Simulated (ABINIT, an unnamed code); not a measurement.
Two runs on MgH2O2 (C2).

Symmetry: C2, No. 5, monoclinic system. The conventional cell has a = 5.515 Å, b = 3.170 Å, c = 4.890 Å, α = 90.00°, β = 94.95°, γ = 90.00°. Nearest to Mg lie 6 O at 2.10 to 2.13 Å. H has 1 O at 0.97 Å nearest. Nearest to O lie 1 H at 0.97 Å and 3 Mg at 2.10 to 2.13 Å. Farther neighbours and most contacts between anions are not listed.

```xyz
5
Lattice="2.7577 -1.5851 0.0000 2.7577 1.5851 0.0000 -0.4220 0.0000 4.8721" Properties=species:S:1:pos:R:3 pbc="T T T"
Mg    2.7577   -1.4885    0.0000
H     1.4195    0.3478    2.8866
H     3.6739    0.3478    1.9855
O     1.3930    0.0911    3.8228
O     3.7004    0.0911    1.0492
```

The cell and positions are those that the Materials Project relaxed with its own functionals (PBE, PBE+U or r2SCAN), kept fixed.

The first (ABINIT, G0W0 on LDA, norm-conserving files, 4×4×2 mesh, 63 bands, screening to 141.5 eV, Godby-Needs plasmon pole) moved the gap on the mesh from 3.97 eV to 6.88 eV.

What gap does the second give (unnamed code, G0W0 on LDA, norm-conserving files, 4×4×2 mesh, 63 bands, screening to 141.5 eV, contour deformation)?

6.87 eV, that is −0.01 eV from the first. These two treatments agree here; that need not hold for other pole counts or grids.

In the G0W0 run levels were corrected at 1 k point alone, so a gap called «on the mesh» is the least over those, and an edge elsewhere would be missed.

The 4×4×2 mesh is coarse for this cell (its supercell is 10 Å along the shortest edge). The RPA ε∞ on it, from the LDA start, is 2.54, 2.62 and 2.71; such meshes misread the long-range screening, most where the gap is narrow.

Wall times in the study that this comes from, which may hold more runs than are used here (LDA, MgH2O2, 5 atoms), on shared hosts:

| program | run | k-mesh | cutoff | bands | empty bands | screening cutoff | frequencies | hardware | wall time |
| --- | --- | --- | --- | --- | --- | --- | --- | --- | --- |
| unnamed code | G0W0 | 4×4×2 | 1034 eV | – | 51 | 141.5 eV | contour deformation | 4 threads of Arm Neoverse V2 | 5.9 s |

Each time is that of one step. Some steps read the files of earlier runs, which need not all be listed here.

[Paths, hosts, dates, memory and timing lines, banners, echoed tables and standing remarks are left out of the program output.]

[Logs are printed without paths, hosts, clocks, repeated set-up lines and the standing remarks that a program may print on its own settings, such as how far it seeks lower states.]

[Runs of the session that timed out or met a known fault of the program may be left out.]

[Hosts, paths, dates, database ids (printed as entryN), source tags and the programs' standing remarks are cut or masked in the printed files.]

[G0W0 gaps are taken among the corrected bands and points alone; a level outside them can change the order at an edge.]

[Where the unnamed code stands beside ABINIT at settings called matched, ABINIT's density can come from a denser mesh and the files from another edition; pairs whose starting gaps differed by over 0.03 eV were left out, so agreement reads better than it is.]
